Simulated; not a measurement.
## Magnetic state of GdCo2Si2 from several starts

A self-consistent run ends on one state, which hangs on the start. Several orders of GdCo2Si2 are therefore started and their energies compared.

Main program and level: unnamed code; PBE with U = 6 eV on Gd f; plane-wave spin-polarised DFT, collinear, PAW, self-consistent single point; PAW set soft_1.

### Step 1. The starting structure

The structure is tetragonal, space group I4/mmm (No. 139). Conventional cell: a = 3.871 Å, b = 3.871 Å, c = 9.767 Å, α = 90.00°, β = 90.00°, γ = 90.00°. Nearest to Gd lie 10 Si at 3.02 to 3.61 Å and 8 Co at 3.12 Å. Nearest to Co lie 4 Si at 2.26 Å and 4 Co at 2.74 Å and 4 Gd at 3.12 Å. Si has 4 Co at 2.26 Å and 5 Si at 2.55 to 3.60 Å and 5 Gd at 3.02 to 3.61 Å nearest. Farther neighbours are not listed.

Coordinates:

```cif
data_structure
_symmetry_space_group_name_H-M 'I4/mmm'
_symmetry_Int_Tables_number 139
_cell_length_a 3.8706
_cell_length_b 3.8706
_cell_length_c 9.7671
_cell_angle_alpha 90.000
_cell_angle_beta 90.000
_cell_angle_gamma 90.000
_cell_volume 146.33
loop_
_atom_site_label
_atom_site_type_symbol
_atom_site_symmetry_multiplicity
_atom_site_Wyckoff_symbol
_atom_site_fract_x
_atom_site_fract_y
_atom_site_fract_z
_atom_site_occupancy
Gd1 Gd 2 a 0.00000 0.00000 0.00000 1
Co1 Co 4 d 0.50000 0.00000 0.25000 1
Si1 Si 4 e 0.00000 0.00000 0.36952 1
```

### Step 2. Order 1, typed as ferro +++

The first start has every moment pointing the same way.

Input file input.yaml:

```yaml
crystal:
  lattice:
    - [-1.9353156923, 1.9353156923, 4.8835416174]
    - [1.9353156923, -1.9353156923, 4.8835416174]
    - [1.9353156923, 1.9353156923, -4.8835416174]
  atoms:
    - { symbol: Gd, position: [0.0, 0.0, 0.0], spin: 7.0 }
    - { symbol: Co, position: [0.25, 0.75, 0.5], spin: 2.0 }
    - { symbol: Co, position: [0.75, 0.25, 0.5], spin: 2.0 }
    - { symbol: Si, position: [0.36951624, 0.36951624, 0.0] }
    - { symbol: Si, position: [0.63048376, 0.63048376, 0.0] }
magnetization:
  spin_polarized: true
kpoints:
  mp_grid: { grid: [12, 12, 12] }
hamiltonian:
  xc: pbe
  hubbard:
    sites: [{ species: Gd, l: f, u_eff: 6.0 }]
    projectors: ortho-atomic
  pseudopotentials: { kind: paw, paw: { folder: soft_1 } }
scf:
  occupations: { method: fermi_dirac, width: 0.05 }
  lower_state_search: "off"
checkpoint:
  write: ground.run
  compress: false
  write_wavefunctions: false
  write_every: 100000
```

On the command line:

```console
> dft run input.yaml --threads 4 --pin off --max-ram 8192MiB --backend cpu --events-out ev --progress --plain --runs-dir out
```

Numbers of over 12 decimals in the logs are rounded to 6 here.

The log of the run:

```text
basis.fft_grid_basis auto: the FFT boxes are laid along the combinations [[1, 0, 1], [0, 1, 1], [0, 0, 1]] of the cell's own vectors, 3.871, 3.871 and 5.598 Å long. The dense box has 27×27×40 points. Along the cell's own vectors, as sized, it would have 40×40×40, 2.19 times as many. Of the 16 symmetry operations that the crystal satisfies within crystal.symmetry.tolerance (time reversal apart; of a slab, those that k [...]
Engine: dft, x86_64-unknown-linux-gnu
Pseudopotentials: kind: paw
Pseudopotential: Gd, paw, valence charge 18, recommended cutoff 420 eV (normal), soft_1/Gd.paw
Pseudopotential: Co, paw, valence charge 17, recommended cutoff 420 eV (normal), soft_1/Co.paw
Pseudopotential: Si, paw, valence charge 4, recommended cutoff 420 eV (normal), soft_1/Si.paw
Functional definition: PBE
  parameter kappa = 0.804
  parameter beta = 0.066725
  exchange = pbe_x(kappa = kappa, mu = beta*pi^2/3)
  correlation = pbe_c(beta = beta)
Crystal: 5 atoms, lattice volume = 73.164 Å³
Basis set: ecut = 420 eV, 1453 PW (Γ), FFT grids on a1+a3, a2+a3, a3
Bands: 43, of which v1, the nominal top of the filled ones, is band 30 counted from 1 (29 counted from 0)
Symmetry: 16 space group operations
Space group: I4/mmm (ITA 139), of the structure as read, at distance tolerance 4.2e-5 Å
Magnetic group: BNS 139.531 (UNI 1191), of the structure as read, at distance tolerance 4.2e-5 Å
k-points: 163 of 1728
Non-local potential: Gd, projectors of the file, l = 0: 3, l = 1: 2, l = 2: 2, l = 3: 3
Non-local potential: Co, projectors of the file, l = 0: 3, l = 1: 2, l = 2: 3, l = 3: 1
Non-local potential: Si, projectors of the file, l = 0: 2, l = 1: 2, l = 2: 1
PAW form: soft (Blöchl's): semilocal exchange-correlation on the pseudo side does not see the compensation charge
PAW one-centre angular grid: Gd, 590 points (default); XC on 64 Gauss nodes
PAW one-centre angular grid: Co, 590 points (default); XC on 64 Gauss nodes
PAW one-centre angular grid: Si, 110 points (default); XC on 64 Gauss nodes
Initial density: superposition of atomic densities (chi_scale 0.1, normalization cell, long waves kept (reshape's long-wave potential 0.00 eV rms))
Starting moments: Σ|m| = 11 μB on 3 of 5 sites
Initial wavefunctions: pseudopotential atomic-orbital guess
Functional: x = pbe(κ = 0.804, μ = 0.219515), c = pbe(β = 0.066725)
SCF iter   1: F=—  HF=-20857.203768 eV  |F-HF|=—  |Δ(HF+E_count)|=         —  Δρ=1.97e-1 (↑1.78e-1 ↓1.97e-1)  dr2=5.66e0  dr2_m=2.17e1  M=9.697 μB ∫|m|=10.046 μB  β_m=0.30  ethr=3.10e-3  ⟨swp⟩=6.8  Hψ=56465  notcnv=0  defer=2
preconditioner: auto → Kerker (q_TF=auto, 2.640 Å⁻¹)  [metal: Δε(μ)=0.003 eV  Ē_g=9.988 eV  σ=0.050 eV  W_gap=0.01  n_scr=32 (ndim 8)  ℏωp=28.1 eV  f_vac=0.000  D(μ)=5.27/eV (n_scr^D=60)]
spin=Collinear: Kerker preconditioning applied to the charge; magnetization (m = ρ↑ − ρ↓) channel mixes plain (no charge-response kernel on spin).
SCF iter   2: F=—  HF=-20858.343024 eV  |F-HF|=—  |Δ(HF+E_count)|=    1.14e0  Δρ=1.70e-1 (↑1.18e-1 ↓1.70e-1)  dr2=4.56e0  dr2_m=1.33e1  M=8.896 μB ∫|m|=9.225 μB  β_m=0.30  ethr=3.10e-3  ⟨swp⟩=3.2  Hψ=30718  notcnv=0  defer=1096
SCF iter   3: F=—  HF=-20859.146765 eV  |F-HF|=—  |Δ(HF+E_count)|=   8.04e-1  Δρ=1.14e-1 (↑9.15e-2 ↓1.14e-1)  dr2=8.22e-1  dr2_m=7.01e0  M=8.719 μB ∫|m|=9.090 μB  β_m=0.30  ethr=3.10e-3  ⟨swp⟩=2.7  Hψ=22090  notcnv=0  defer=1107
SCF iter   4: F=—  HF=-20859.677473 eV  |F-HF|=—  |Δ(HF+E_count)|=   5.31e-1  Δρ=8.15e-2 (↑7.55e-2 ↓8.15e-2)  dr2=1.58e-1  dr2_m=4.12e0  M=8.530 μB ∫|m|=8.905 μB  β_m=0.30  ethr=1.37e-3  ⟨swp⟩=3.5  Hψ=25212  notcnv=0  defer=1135
SCF iter   5: F=—  HF=-20859.909133 eV  |F-HF|=—  |Δ(HF+E_count)|=   2.32e-1  Δρ=6.10e-2 (↑6.10e-2 ↓5.98e-2)  dr2=2.03e-2  dr2_m=2.44e0  M=8.352 μB ∫|m|=8.723 μB  β_m=0.30  ethr=2.63e-4  ⟨swp⟩=2.9  Hψ=22487  notcnv=0  defer=1135
SCF iter   6: F=—  HF=-20860.097502 eV  |F-HF|=—  |Δ(HF+E_count)|=   1.88e-1  Δρ=4.99e-2 (↑4.99e-2 ↓4.37e-2)  dr2=4.55e-2  dr2_m=1.46e0  M=8.150 μB ∫|m|=8.524 μB  β_m=0.30  ethr=3.39e-5  ⟨swp⟩=2.7  Hψ=27831  notcnv=0  defer=1144
SCF iter   7: F=—  HF=-20860.199904 eV  |F-HF|=—  |Δ(HF+E_count)|=   1.02e-1  Δρ=3.99e-2 (↑3.99e-2 ↓3.50e-2)  dr2=2.34e-2  dr2_m=9.37e-1  M=7.991 μB ∫|m|=8.349 μB  β_m=0.30  ethr=3.39e-5  ⟨swp⟩=2.3  Hψ=20344  notcnv=0  defer=1131
SCF iter   8: F=—  HF=-20860.266676 eV  |F-HF|=—  |Δ(HF+E_count)|=   6.68e-2  Δρ=3.29e-2 (↑2.60e-2 ↓3.29e-2)  dr2=5.28e-2  dr2_m=5.76e-1  M=7.904 μB ∫|m|=8.227 μB  β_m=0.30  ethr=3.39e-5  ⟨swp⟩=2.5  Hψ=22336  notcnv=0  defer=1114
SCF iter   9: F=—  HF=-20860.302489 eV  |F-HF|=—  |Δ(HF+E_count)|=   3.58e-2  Δρ=2.51e-2 (↑2.40e-2 ↓2.51e-2)  dr2=7.40e-4  dr2_m=4.04e-1  M=7.785 μB ∫|m|=8.096 μB  β_m=0.30  ethr=3.39e-5  ⟨swp⟩=2.6  Hψ=19533  notcnv=0  defer=1087
Mixer restart at iter 9: flushing history
spin-set hold released at iteration 9 (site moments contracting): the magnetisation degrees of freedom join the quasi-Newton model from the next iteration; the mixer history was flushed
[...]
SCF iter  16: F=—  HF=-20860.407082 eV  |F-HF|=—  |Δ(HF+E_count)|=   7.96e-5  Δρ=1.30e-4 (↑1.24e-4 ↓1.30e-4)  dr2=3.55e-5  dr2_m=1.28e-6  M=7.203 μB ∫|m|=7.292 μB  β_m=0.85  ethr=6.43e-8  ⟨swp⟩=2.1  Hψ=22756  notcnv=0  defer=1030
SCF iter  17: F=—  HF=-20860.407081 eV  |F-HF|=—  |Δ(HF+E_count)|=   1.06e-6  Δρ=5.35e-5 (↑3.95e-5 ↓5.35e-5)  dr2=4.03e-6  dr2_m=1.07e-7  M=7.201 μB ∫|m|=7.290 μB  β_m=0.92  ethr=5.92e-8  ⟨swp⟩=2.0  Hψ=15440  notcnv=0  defer=1030
SCF iter  18: F=—  HF=-20860.407081 eV  |F-HF|=—  |Δ(HF+E_count)|=   2.68e-7  Δρ=4.59e-5 (↑4.56e-5 ↓4.59e-5)  dr2=4.79e-6  dr2_m=7.31e-9  M=7.201 μB ∫|m|=7.290 μB  β_m=0.91  ethr=6.72e-9  ⟨swp⟩=1.1  Hψ=13058  notcnv=0  defer=1030
iter 19 met the thresholds in force, and the SCF goes on: an eigenvalue changes by 0.86 meV, over its tolerance of 0.50 meV (output.eigenvalues, Limitations)
SCF iter  19: F=-20860.407081 eV  HF=-20860.407081 eV  |F-HF|=3.88e-8  |Δ(HF+E_count)|=   4.32e-7  Δρ=5.18e-6 (↑3.94e-6 ↓5.18e-6)  dr2=5.17e-8  dr2_m=1.35e-9  M=7.201 μB ∫|m|=7.290 μB  β_m=0.95  ethr=1.67e-10  ⟨swp⟩=2.3  Hψ=39842  notcnv=0
iter 20 met the thresholds in force, and the SCF goes on: an eigenvalue changes by 0.52 meV, over its tolerance of 0.50 meV (output.eigenvalues, Limitations)
SCF iter  20: F=-20860.407081 eV  HF=-20860.407081 eV  |F-HF|=1.43e-8  |Δ(HF+E_count)|=   1.43e-9  Δρ=2.34e-6 (↑2.34e-6 ↓2.33e-6)  dr2=1.54e-8  dr2_m=4.61e-11  M=7.201 μB ∫|m|=7.290 μB  β_m=1.00  ethr=8.61e-11  ⟨swp⟩=1.1  Hψ=29499  notcnv=0
Mixer restart at iter 20: flushing history
SCF iter  21: F=-20860.407079 eV  HF=-20860.407081 eV  |F-HF|=1.54e-6  |Δ(HF+E_count)|=   1.32e-7  Δρ=2.46e-5 (↑2.46e-5 ↓2.36e-5)  dr2=1.62e-6  dr2_m=3.16e-10  M=7.201 μB ∫|m|=7.290 μB  β_m=1.00  ethr=2.57e-11  ⟨swp⟩=2.9  Hψ=24333  notcnv=0  defer=1030  κ⁻¹=1.0e0(r=1)
SCF iter  22: F=-20860.407081 eV  HF=-20860.407081 eV  |F-HF|=4.58e-10  |Δ(HF+E_count)|=   1.33e-7  Δρ=5.37e-7 (↑5.37e-7 ↓5.03e-7)  dr2=6.54e-10  dr2_m=1.09e-11  M=7.201 μB ∫|m|=7.290 μB  ethr=2.57e-11  ⟨swp⟩=1.4  Hψ=39562  notcnv=0
SCF 1 converged in 22 iterations: F = -20860.407081 eV  dr2 = 6.54e-10
  greatest PAW one-centre occupation: 1.000 electrons in one spin orbital (limit 2), on the Co atom at site 2 (counted from 0), in its partial waves of l = 1
SCF converged after 22 iterations
an eigenvalue changed by more than its tolerance at an iteration that met the thresholds in force, so the SCF went on 2 times, its first undamped step at iteration 20: the last check found none over its tolerance
Magnetization: 7.2007 μB (33.6004 up, 26.3996 down)
Absolute magnetization: 7.2992 μB (∫|ρ↑−ρ↓|, with the PAW one-centre terms)
Spin contamination: 0.0354 ħ² per cell (⟨S²⟩ above its minimum at these occupations)
Per-site moments (μB) at R_I (Å): [(7.067308, 1.245388), (0.00583581, 0.932295), (0.00583581, 0.932295), (-0.00829721, 0.932295), (-0.00829721, 0.932295)]
Free energy (F): -20860.407081 eV
Harris-Foulkes:  -20860.407081 eV  (|F-HF|=4.58e-10)
Internal energy: -20860.383274 eV  (E = F + TS)
E sigma→0 (E₀):  -20860.395177 eV
Entropy (-TS):   -0.023806 eV (-4.761 meV/atom)
Fermi energy:    15.058592 eV
--- Per-component energies (eV) ---
  E_band       = -534.667968
  E_kinetic    = 1038.542945
  E_local      = -9209.215632  (includes V_loc(G=0)·N_el)
  E_nonlocal   = 1362.416068
  E_hartree    = 4098.200891
  E_xc         = -520.801393
  E_vxc        = -559.582572  (∫ρ·V_xc dr)
  E_hubbard    = 0.127432  (on-site DFT+U / exact-exchange correction)
  E_vhub       = -20.830491  (the Hubbard potential's part of the band-sum identity)
  E_paw        = -10677.303786  (= ΣΔE_a)
  E_vpaw       = -1342.397644  (= ΣTr[D̂ρ^β])
  E_aug_tail   = 0.000055  (compensation charges beyond the density's cutoff)
  E_ewald      = -6952.349854
  E_smearing   = -0.023806  (= −TS)
  E_closure    = -0.000000  (closes the sum)
  Σ components = -20860.407081   (vs F -20860.407081, Δ=0.00e0)
Occupation matrices written to <dir>
```

The job ended after 12 s (4 threads of AMD EPYC 9R45, shared host; peak memory 1.1 GiB; 44 s of CPU time).

Site moment by atom:

| atom | site moment (μB) |
| --- | --- |
| Gd1 | 7.07 |
| Co2 | 0.01 |
| Co3 | 0.01 |
| Si4 | -0.01 |
| Si5 | -0.01 |

The run ends ferromagnetic, with moments up to 7.07 μB; some typed moments fell under 0.15 μB.

### Step 3. Run 2 (antiferro q=(0,1/2,0) +−+−+−)

Wavevectors q are in fractions of the reciprocal vectors of the first cell as typed.

Now an order with opposed moments, at the same cutoff and smearing.

This order needs a doubled cell of 10 atoms.

input.yaml, the sections that differ from step 2:

```yaml
crystal:
  lattice:
    - [-1.9353156923, 1.9353156923, 4.8835416174]
    - [3.8706313846, -3.8706313846, 9.7670832348]
    - [1.9353156923, 1.9353156923, -4.8835416174]
  atoms:
    - { symbol: Gd, position: [0.0, 0.0, 0.0], spin: 7.0 }
    - { symbol: Gd, position: [0.0, 0.5, 0.0], spin: -7.0 }
    - { symbol: Co, position: [0.25, 0.375, 0.5], spin: 2.0 }
    - { symbol: Co, position: [0.25, 0.875, 0.5], spin: -2.0 }
    - { symbol: Co, position: [0.75, 0.125, 0.5], spin: 2.0 }
    - { symbol: Co, position: [0.75, 0.625, 0.5], spin: -2.0 }
    - { symbol: Si, position: [0.36951624, 0.18475812, 0.0] }
    - { symbol: Si, position: [0.36951624, 0.68475812, 0.0] }
    - { symbol: Si, position: [0.63048376, 0.31524188, 0.0] }
    - { symbol: Si, position: [0.63048376, 0.81524188, 0.0] }
kpoints:
  mp_grid: { grid: [12, 6, 12] }
# magnetization, hamiltonian, scf, checkpoint: as in step 2
```

The log of the run:

```text
[...]
Crystal: 10 atoms, lattice volume = 146.328 Å³
Basis set: ecut = 420 eV, 2873 PW (Γ), FFT grids on a1+a3, a2+2a3, a3
Bands: 86, of which v1, the nominal top of the filled ones, is band 60 counted from 1 (59 counted from 0)
Symmetry: 2 space group operations
[...]
k-points: 242 of 864 (time reversal used)
[...]
Starting moments: Σ|m| = 22 μB on 6 of 10 sites
Starting magnetic order: antiferromagnet; a translation exchanges its spin sublattices: spin-degenerate at every k-point
[...]
SCF iter   1: F=—  HF=-41714.833036 eV  |F-HF|=—  |Δ(HF+E_count)|=         —  Δρ=1.92e-1 (↑1.92e-1 ↓1.92e-1)  dr2=1.30e1  dr2_m=4.49e1  M=0.000 μB ∫|m|=19.491 μB  β_m=0.30  ethr=3.10e-3  ⟨swp⟩=6.0  Hψ=82137  notcnv=0  defer=283
[...]
SCF iter  20: F=-41720.813781 eV  HF=-41720.813781 eV  |F-HF|=5.53e-9  |Δ(HF+E_count)|=   3.24e-8  Δρ=2.08e-6 (↑2.08e-6 ↓2.08e-6)  dr2=9.12e-9  dr2_m=3.36e-9  M=0.000 μB ∫|m|=14.536 μB  ethr=4.13e-11  ⟨swp⟩=1.0  Hψ=50271  notcnv=0
SCF 1 converged in 20 iterations: F = -41720.813781 eV  dr2 = 9.12e-9
[...]
SCF converged after 20 iterations
Magnetization: 0.0000 μB (60.0000 up, 60.0000 down)
Absolute magnetization: 14.5639 μB (∫|ρ↑−ρ↓|, with the PAW one-centre terms)
[...]
Per-site moments (μB) at R_I (Å): [(7.063761, 1.245388), (-7.063761, 1.245388), (0.014719, 0.932295), (-0.014719, 0.932295), (-0.014765, 0.932295), (0.014765, 0.932295), (-0.00100928, 0.932295), (0.00100928, 0.932295), (0.00101038, 0.932295), (-0.00101038, 0.932295)]
Free energy (F): -41720.813781 eV
[...]
Internal energy: -41720.766703 eV  (E = F + TS)
E sigma→0 (E₀):  -41720.790242 eV
Entropy (-TS):   -0.047078 eV (-4.708 meV/atom)
Fermi energy:    15.062750 eV
[...]
Occupation matrices written to <dir>
```

Elapsed: 58 s, on 4 threads; peak memory 4.1 GiB.

Site moment by atom:

| atom | site moment (μB) |
| --- | --- |
| Gd1 | 7.06 |
| Gd2 | -7.06 |
| Co3 | 0.01 |
| Co4 | -0.01 |
| Co5 | -0.01 |
| Co6 | 0.01 |
| Si7 | 0.00 |
| Si8 | 0.00 |
| Si9 | 0.00 |
| Si10 | 0.00 |

The run ends antiferromagnetic, with moments up to 7.06 μB; some typed moments fell under 0.15 μB.

### Step 4. Order 3, typed as antiferro q=(0,1/2,0) +−+−−+

A self-consistent run from these starting moments shows which magnetic state they lead to.

This order needs a doubled cell of 10 atoms.

Changes to input.yaml since step 3:

```diff
@@ -10,4 +10,4 @@
     - { symbol: Co, position: [0.25, 0.875, 0.5], spin: -2.0 }
-    - { symbol: Co, position: [0.75, 0.125, 0.5], spin: 2.0 }
-    - { symbol: Co, position: [0.75, 0.625, 0.5], spin: -2.0 }
+    - { symbol: Co, position: [0.75, 0.125, 0.5], spin: -2.0 }
+    - { symbol: Co, position: [0.75, 0.625, 0.5], spin: 2.0 }
     - { symbol: Si, position: [0.36951624, 0.18475812, 0.0] }
```

The log of the run:

```text
[...]
Crystal: 10 atoms, lattice volume = 146.328 Å³
Basis set: ecut = 420 eV, 2873 PW (Γ), FFT grids on a1+a3, a2+2a3, a3
Bands: 86, of which v1, the nominal top of the filled ones, is band 60 counted from 1 (59 counted from 0)
Symmetry: 4 space group operations
[...]
k-points: 242 of 864
[...]
Starting moments: Σ|m| = 22 μB on 6 of 10 sites
[...]
Free energy (F): -41720.813781 eV
[...]
Internal energy: -41720.766704 eV  (E = F + TS)
E sigma→0 (E₀):  -41720.790242 eV
Entropy (-TS):   -0.047077 eV (-4.708 meV/atom)
Fermi energy:    15.062767 eV
[...]
Occupation matrices written to <dir>
[key lines of the parts left out:]
SCF converged after 19 iterations
Magnetization: 0.0000 μB (60.0000 up, 60.0000 down)
```

It took 32 s on 4 threads; peak memory 4.2 GiB.

Site moment by atom:

| atom | site moment (μB) |
| --- | --- |
| Gd1 | 7.06 |
| Gd2 | -7.06 |
| Co3 | 0.01 |
| Co4 | -0.01 |
| Co5 | -0.01 |
| Co6 | 0.01 |
| Si7 | 0.00 |
| Si8 | 0.00 |
| Si9 | 0.00 |
| Si10 | 0.00 |

The run ends antiferromagnetic, with moments up to 7.06 μB; some typed moments fell under 0.15 μB.

### Step 5. Start 4: antiferro q=(1/2,1/2,1/2) +−+−+−

A self-consistent run from these starting moments shows which magnetic state they lead to.

This order needs a doubled cell of 10 atoms.

This run holds the same structure in another cell (a 5.598 → 11.196 Å, b 11.196 → 9.767 Å, c 5.598 → 3.871 Å, α 139.6 → 90.0°, β 139.6 → 69.8°, γ 58.5 → 29.3°).

input.yaml, the sections that differ from step 4:

```yaml
crystal:
  lattice:
    - [-3.8706313846, 3.8706313846, 9.7670832348]
    - [0.0, 0.0, 9.7670832348]
    - [0.0, 3.8706313846, 0.0]
  atoms:
    - { symbol: Gd, position: [0.0, 0.0, 0.0], spin: 7.0 }
    - { symbol: Gd, position: [0.5, 0.0, 0.0], spin: -7.0 }
    - { symbol: Co, position: [0.5, 0.75, 0.5], spin: 2.0 }
    - { symbol: Co, position: [0.0, 0.75, 0.5], spin: -2.0 }
    - { symbol: Co, position: [0.0, 0.25, 0.5], spin: 2.0 }
    - { symbol: Co, position: [0.5, 0.25, 0.5], spin: -2.0 }
    - { symbol: Si, position: [0.0, 0.36951624, 0.0] }
    - { symbol: Si, position: [0.5, 0.36951624, 0.0] }
    - { symbol: Si, position: [0.0, 0.63048376, 0.0] }
    - { symbol: Si, position: [0.5, 0.63048376, 0.0] }
kpoints:
  mp_grid: { grid: [6, 12, 12] }
# magnetization, hamiltonian, scf, checkpoint: as in step 4
```

The log of the run:

```text
[...]
Crystal: 10 atoms, lattice volume = 146.328 Å³
Basis set: ecut = 420 eV, 2913 PW (Γ), FFT grids on a1−a2−a3, a2, a3
Bands: 86, of which v1, the nominal top of the filled ones, is band 60 counted from 1 (59 counted from 0)
Symmetry: 8 space group operations
[...]
k-points: 100 of 864 (time reversal used)
[...]
Free energy (F): -41720.838688 eV
[...]
Internal energy: -41720.795378 eV  (E = F + TS)
E sigma→0 (E₀):  -41720.817033 eV
Entropy (-TS):   -0.043310 eV (-4.331 meV/atom)
Fermi energy:    15.046713 eV
[...]
Occupation matrices written to <dir>
[key lines of the parts left out:]
SCF converged after 21 iterations
Magnetization: 0.0002 μB (60.0001 up, 59.9999 down)
```

Wall time 50 s (4 threads); peak memory 2.3 GiB.

The run ends antiferromagnetic, with moments up to 7.09 μB; some typed moments fell under 0.15 μB, 2.45 meV an atom below the first run in free energy.

(Part 1 of 2 ends here.)

[Logs and program files are shortened in this print: banners, set-up blocks, solver, clock and traceback lines can be left out without a mark of their own.]

[Logs are printed without paths, hosts, clocks, repeated set-up lines and the standing remarks that a program may print on its own settings, such as how far it seeks lower states.]

[Hosts, paths, dates, database ids (printed as entryN), source tags and the programs' standing remarks are cut or masked in the printed files.]

[Where a cell is said to come from a database of computed structures, the database is the Materials Project.]
